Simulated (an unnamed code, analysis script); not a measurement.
# Fixed-spin-moment curve of NaNiTe2

Is NaNiTe2 magnetic, nearly magnetic or plainly paramagnetic? E(M) and M(B) tell.

Method: PBEsol with U = 6 eV on Ni d (ortho-atomic projectors), PAW set soft_1 (files made for PBE), in the unnamed code.

Most raw output is cut from this account.

**1. The structure**

It takes space group R-3m (No. 166, trigonal). Conventional cell: a = 3.696 Å, b = 3.696 Å, c = 19.906 Å, α = 90.00°, β = 90.00°, γ = 120.00°. Na has 6 Te at 2.89 Å nearest. Nearest to Ni lie 6 Te at 2.54 Å. Nearest to Te lie 3 Ni at 2.54 Å and 3 Na at 2.89 Å. Invented: NaVS2 (R-3m) with Ni for V, Te for S. Farther neighbours and most contacts between anions are not listed.

The cell was made by swapping elements in a known structure type, so the compound is hypothetical in this form.

**2. Starting state**

First a free collinear run, to see which state the typed moments lead to.

Contents of input.yaml:

```yaml
crystal:
  lattice:
    - [1.847861, 1.066863, 6.635427]
    - [-1.847861, 1.066863, 6.635427]
    - [0.0, -2.133726, 6.635427]
  atoms:
    - { symbol: Na, position: [0.5, 0.5, 0.5] }
    - { symbol: Ni, position: [0.0, 0.0, 0.0], spin: 2.0 }
    - { symbol: Te, position: [0.26437887, 0.26437887, 0.26437887] }
    - { symbol: Te, position: [0.73562113, 0.73562113, 0.73562113] }
magnetization:
  spin_polarized: true
kpoints:
  mp_grid: { grid: [5, 5, 5] }
hamiltonian:
  xc: pbesol
  hubbard:
    projectors: ortho-atomic
    sites: [{ species: Ni, l: d, u_eff: 6.0 }]
  pseudopotentials: { kind: paw, paw: { folder: soft_1 }, xc_functional: pbe }
scf:
  occupations: { method: fermi_dirac, width: 0.05 }
  max_iter: 120
  convergence: { dr2_threshold: 1.0e-08 }
```

Launch:

```console
$ dft run input.yaml --threads 2 --pin off --max-ram 5120MiB --backend cpu --events-out ev --progress --plain --runs-dir out
```

Run time: 34 s. Hardware: 2 threads of Arm Neoverse V1, shared host; peak memory 0.55 GiB.

Spin moment in the atom's sphere by atom:

| atom | spin moment in the atom's sphere (μB) |
| --- | --- |
| Na1 | 0.044 |
| Ni2 | 0.763 |
| Te3 | 0.039 |
| Te4 | 0.039 |

Tables count atoms from 1; parts of the log count from 0.

The run ends ferromagnetic, with a net moment of 1.07 μB a cell. With one Ni atom carrying the moment, parallel order of its images is forced by the cell, not found.

**3. The same state on a denser mesh**

Levels at the Fermi energy are partly filled, so moments and energy differences can hang on the k-mesh, and the state is solved again on a denser one.

input.yaml, the sections that differ from step 2:

```yaml
crystal:
  lattice:
    - [1.847861, 1.066863, 6.635427]
    - [-1.847861, 1.066863, 6.635427]
    - [0.0, -2.133726, 6.635427]
  atoms:
    - { symbol: Na, position: [0.5, 0.5, 0.5] }
    - { symbol: Ni, position: [0.0, 0.0, 0.0], spin: 0.76 }
    - { symbol: Te, position: [0.26437887, 0.26437887, 0.26437887] }
    - { symbol: Te, position: [0.73562113, 0.73562113, 0.73562113] }
kpoints:
  mp_grid: { grid: [12, 12, 12] }
basis:
  ecutwfc: 420.0
checkpoint:
  read: start
  write: ck
  compress: false
  write_wavefunctions: false
  write_every: 100000
# magnetization, hamiltonian, scf: as in step 2
```

Run time: 99 s. Hardware: 2 threads; peak memory 2 GiB.

Spin moment in the atom's sphere by atom:

| atom | spin moment in the atom's sphere (μB) |
| --- | --- |
| Na1 | 0.034 |
| Ni2 | 0.619 |
| Te3 | 0.030 |
| Te4 | 0.030 |

The run ends ferromagnetic, with a net moment of 0.851 μB a cell, against 1.07 μB on the first mesh.

**4. The non-magnetic reference**

The state without spin is the zero of E(M).

input.yaml, the sections that differ from step 3:

```yaml
crystal:
  lattice:
    - [1.847861, 1.066863, 6.635427]
    - [-1.847861, 1.066863, 6.635427]
    - [0.0, -2.133726, 6.635427]
  atoms:
    - { symbol: Na, position: [0.5, 0.5, 0.5] }
    - { symbol: Ni, position: [0.0, 0.0, 0.0] }
    - { symbol: Te, position: [0.26437887, 0.26437887, 0.26437887] }
    - { symbol: Te, position: [0.73562113, 0.73562113, 0.73562113] }
# kpoints, hamiltonian, scf, basis: as in step 3
# magnetization: removed
# checkpoint: removed
```

Launch:

```console
$ dft run input.yaml --threads 1 --pin off --max-ram 2560MiB --backend cpu --events-out ev --progress --plain --runs-dir out
```

Wall time 34 s (1 thread); peak memory 0.71 GiB.

The free collinear run lies 25.4 meV below it.

**5. Without spin, levels printed**

input.yaml: that of step 4 with these lines changed.

```diff
@@ -24 +24,3 @@
   ecutwfc: 420.0
+output:
+  eigenvalues: true
```

It took 36 s on 1 thread; peak memory 0.72 GiB.

**6. Total moment fixed at 0.214 μB**

Two Fermi levels, one a spin, hold the total moment exactly, which reaches states that a free run would leave.

input.yaml, the sections that differ from step 5:

```yaml
crystal:
  lattice:
    - [1.847861, 1.066863, 6.635427]
    - [-1.847861, 1.066863, 6.635427]
    - [0.0, -2.133726, 6.635427]
  atoms:
    - { symbol: Na, position: [0.5, 0.5, 0.5] }
    - { symbol: Ni, position: [0.0, 0.0, 0.0], spin: 0.214 }
    - { symbol: Te, position: [0.26437887, 0.26437887, 0.26437887] }
    - { symbol: Te, position: [0.73562113, 0.73562113, 0.73562113] }
magnetization:
  spin_polarized: true
  initial_magnetization: 0.214
  spin_locking: { lock_magnetization: hard }
# kpoints, hamiltonian, scf, basis: as in step 5
# output: removed
```

Run time: 2.8 min. Hardware: 1 thread; peak memory 2 GiB.

The energy is -3.55 meV from the state without spin, and the largest site carries 0.182 μB.

**7. Total moment fixed at 0.429 μB**

input.yaml: that of step 6 with these lines changed.

```diff
@@ -7,3 +7,3 @@
     - { symbol: Na, position: [0.5, 0.5, 0.5] }
-    - { symbol: Ni, position: [0.0, 0.0, 0.0], spin: 0.214 }
+    - { symbol: Ni, position: [0.0, 0.0, 0.0], spin: 0.429 }
     - { symbol: Te, position: [0.26437887, 0.26437887, 0.26437887] }
@@ -12,3 +12,3 @@
   spin_polarized: true
-  initial_magnetization: 0.214
+  initial_magnetization: 0.429
   spin_locking: { lock_magnetization: hard }
```

It took 2.8 min on 1 thread; peak memory 2 GiB.

The energy is -11.8 meV from the state without spin, and the largest site carries 0.349 μB.

**8. Total moment fixed at 1.071 μB**

input.yaml: that of step 7 with these lines changed.

```diff
@@ -7,3 +7,3 @@
     - { symbol: Na, position: [0.5, 0.5, 0.5] }
-    - { symbol: Ni, position: [0.0, 0.0, 0.0], spin: 0.429 }
+    - { symbol: Ni, position: [0.0, 0.0, 0.0], spin: 1.071 }
     - { symbol: Te, position: [0.26437887, 0.26437887, 0.26437887] }
@@ -12,3 +12,3 @@
   spin_polarized: true
-  initial_magnetization: 0.429
+  initial_magnetization: 1.071
   spin_locking: { lock_magnetization: hard }
```

Elapsed: 74 s, on 1 thread; peak memory 1 GiB.

The energy is -17.4 meV from the state without spin, and the largest site carries 0.725 μB.

**9. Total moment fixed at 1.5 μB**

input.yaml: that of step 8 with these lines changed.

```diff
@@ -7,3 +7,3 @@
     - { symbol: Na, position: [0.5, 0.5, 0.5] }
-    - { symbol: Ni, position: [0.0, 0.0, 0.0], spin: 1.071 }
+    - { symbol: Ni, position: [0.0, 0.0, 0.0], spin: 1.5 }
     - { symbol: Te, position: [0.26437887, 0.26437887, 0.26437887] }
@@ -12,3 +12,3 @@
   spin_polarized: true
-  initial_magnetization: 1.071
+  initial_magnetization: 1.5
   spin_locking: { lock_magnetization: hard }
```

Wall time 80 s (1 thread); peak memory 1.1 GiB.

The energy is 63.4 meV from the state without spin, and the largest site carries 0.836 μB.

3 more runs differ from these in the same keys alone and are tabled below.

**10. No field, tight threshold**

A field gives a second route to the same curve. A thousand tesla shift each spin by 58 meV, and the threshold is tightened so that small induced moments are resolved.

input.yaml, the sections that differ from step 9:

```yaml
crystal:
  lattice:
    - [1.847861, 1.066863, 6.635427]
    - [-1.847861, 1.066863, 6.635427]
    - [0.0, -2.133726, 6.635427]
  atoms:
    - { symbol: Na, position: [0.5, 0.5, 0.5] }
    - { symbol: Ni, position: [0.0, 0.0, 0.0], spin: 0.62 }
    - { symbol: Te, position: [0.26437887, 0.26437887, 0.26437887] }
    - { symbol: Te, position: [0.73562113, 0.73562113, 0.73562113] }
magnetization:
  spin_polarized: true
scf:
  occupations: { method: fermi_dirac, width: 0.05 }
  max_iter: 120
  convergence: { dr2_threshold: 1.0e-10 }
# kpoints, hamiltonian, basis: as in step 9
```

Elapsed: 4.1 min, on 1 thread; peak memory 2 GiB.

The net moment is 0.851 μB a cell.

**11. Field of 2000 T**

input.yaml: that of step 10 with these lines changed.

```diff
@@ -12,2 +12,3 @@
   spin_polarized: true
+  magnetic_field: 2000.0
 kpoints:
```

Run time: 1.9 min. Hardware: 1 thread; peak memory 1 GiB.

The net moment is 1.16 μB a cell.

2 more runs differ from these in the same keys alone and are tabled below.

**12. E(M) and M(B)**

Table of energy less the state without spin by total moment:

| total moment (μB/cell) | energy less the state without spin (meV/cell) |
| --- | --- |
| 0.000 | 0 |
| 0.214 | -3.55 |
| 0.429 | -11.8 |
| 0.643 | -20.9 |
| 0.857 | -25.4 |
| 1.071 | -17.4 |
| 1.286 | 9.81 |
| 1.500 | 63.4 |

The field that holds a moment is half the difference of the two Fermi levels over μB.

Table of field that holds the moment by total moment:

| total moment (μB/cell) | field that holds the moment (T) |
| --- | --- |
| 0.214 | -526 |
| 0.429 | -754 |
| 0.643 | -640 |
| 0.857 | 28.3 |
| 1.071 | 1324 |
| 1.286 | 3146 |
| 1.500 | 5916 |

Site moments:

| total (μB) | Na no. 1 (μB) | Ni no. 2 (μB) | Te no. 3 (μB) | Te no. 4 (μB) |
| --- | --- | --- | --- | --- |
| 0.214 | 0.0084 | 0.182 | 6.00e-4 | 6.00e-4 |
| 0.429 | 0.0167 | 0.3489 | 0.0055 | 0.0055 |
| 0.643 | 0.0252 | 0.4949 | 0.0156 | 0.0156 |
| 0.857 | 0.0342 | 0.6225 | 0.0301 | 0.0301 |
| 1.071 | 0.0434 | 0.7248 | 0.0511 | 0.0511 |
| 1.286 | 0.0511 | 0.7929 | 0.0823 | 0.0823 |
| 1.5 | 0.0571 | 0.8357 | 0.1205 | 0.1205 |

The total moment by field:

| field (T) | total moment (μB/cell) |
| --- | --- |
| 0 | 0.851 |
| 500 | 0.942 |
| 1000 | 1.02 |
| 2000 | 1.16 |

A Landau fit E = a2 M² + a4 M⁴ + a6 M⁶ (meV, μB) and the Stoner form E ≈ M² (1/2N − I/4), with the slope taken at the first fixed moment:

Numbers from this step:

- density of states at the Fermi level, no spin: 2.414 states/eV/cell, both spins, broadened by the smearing
- Landau coefficients a2, a4, a6: -72.76, 55.44, -4.701 meV/μB², meV/μB^4, meV/μB^6
- r.m.s. miss of the Landau fit: 0.1928 meV
- Stoner parameter I: 1.113 eV, of the cell
- I·N/2: 1.344 I N / 2 from the slope at the first moment; over 1: unstable to a moment

**13. What came out**

```
state of the free run                              : ferromagnetic
net moment of the free run                         : 0.851 μB
energy of the free run from the state without spin : -25.4 meV a cell
lowest of the fixed moments tried                  : M = 0.857 μB, -25.4 meV
dM/dB between 0 and 500 T                          : 0.181 μB a cell per 1000 T
```

What this shows: At this level the system is magnetic: the free run keeps 0.619 μB on the largest site. No other order was typed. Semilocal functionals tend to overstate moments this weak, since they lack spin fluctuations. Among the fixed moments, E(M) falls 25.4 meV below the state without spin and is lowest near 0.857 μB on this grid. I·N/2 = 1.3 is over 1, so the state without spin is unstable to a uniform moment. The field acts on spins alone. The 11 fixed-moment and field runs took 25 min of wall time, added up. Energies are free energies at a smearing of 0.05 eV, and with partly filled levels differences shift, at times strongly, as the smearing goes to zero.

[Logs and program files are shortened in this print: banners, set-up blocks, solver, clock and traceback lines can be left out without a mark of their own.]

[Logs are printed without paths, hosts, clocks, repeated set-up lines and the standing remarks that a program may print on its own settings, such as how far it seeks lower states.]

[Hosts, paths, dates, database ids (printed as entryN), source tags and the programs' standing remarks are cut or masked in the printed files.]
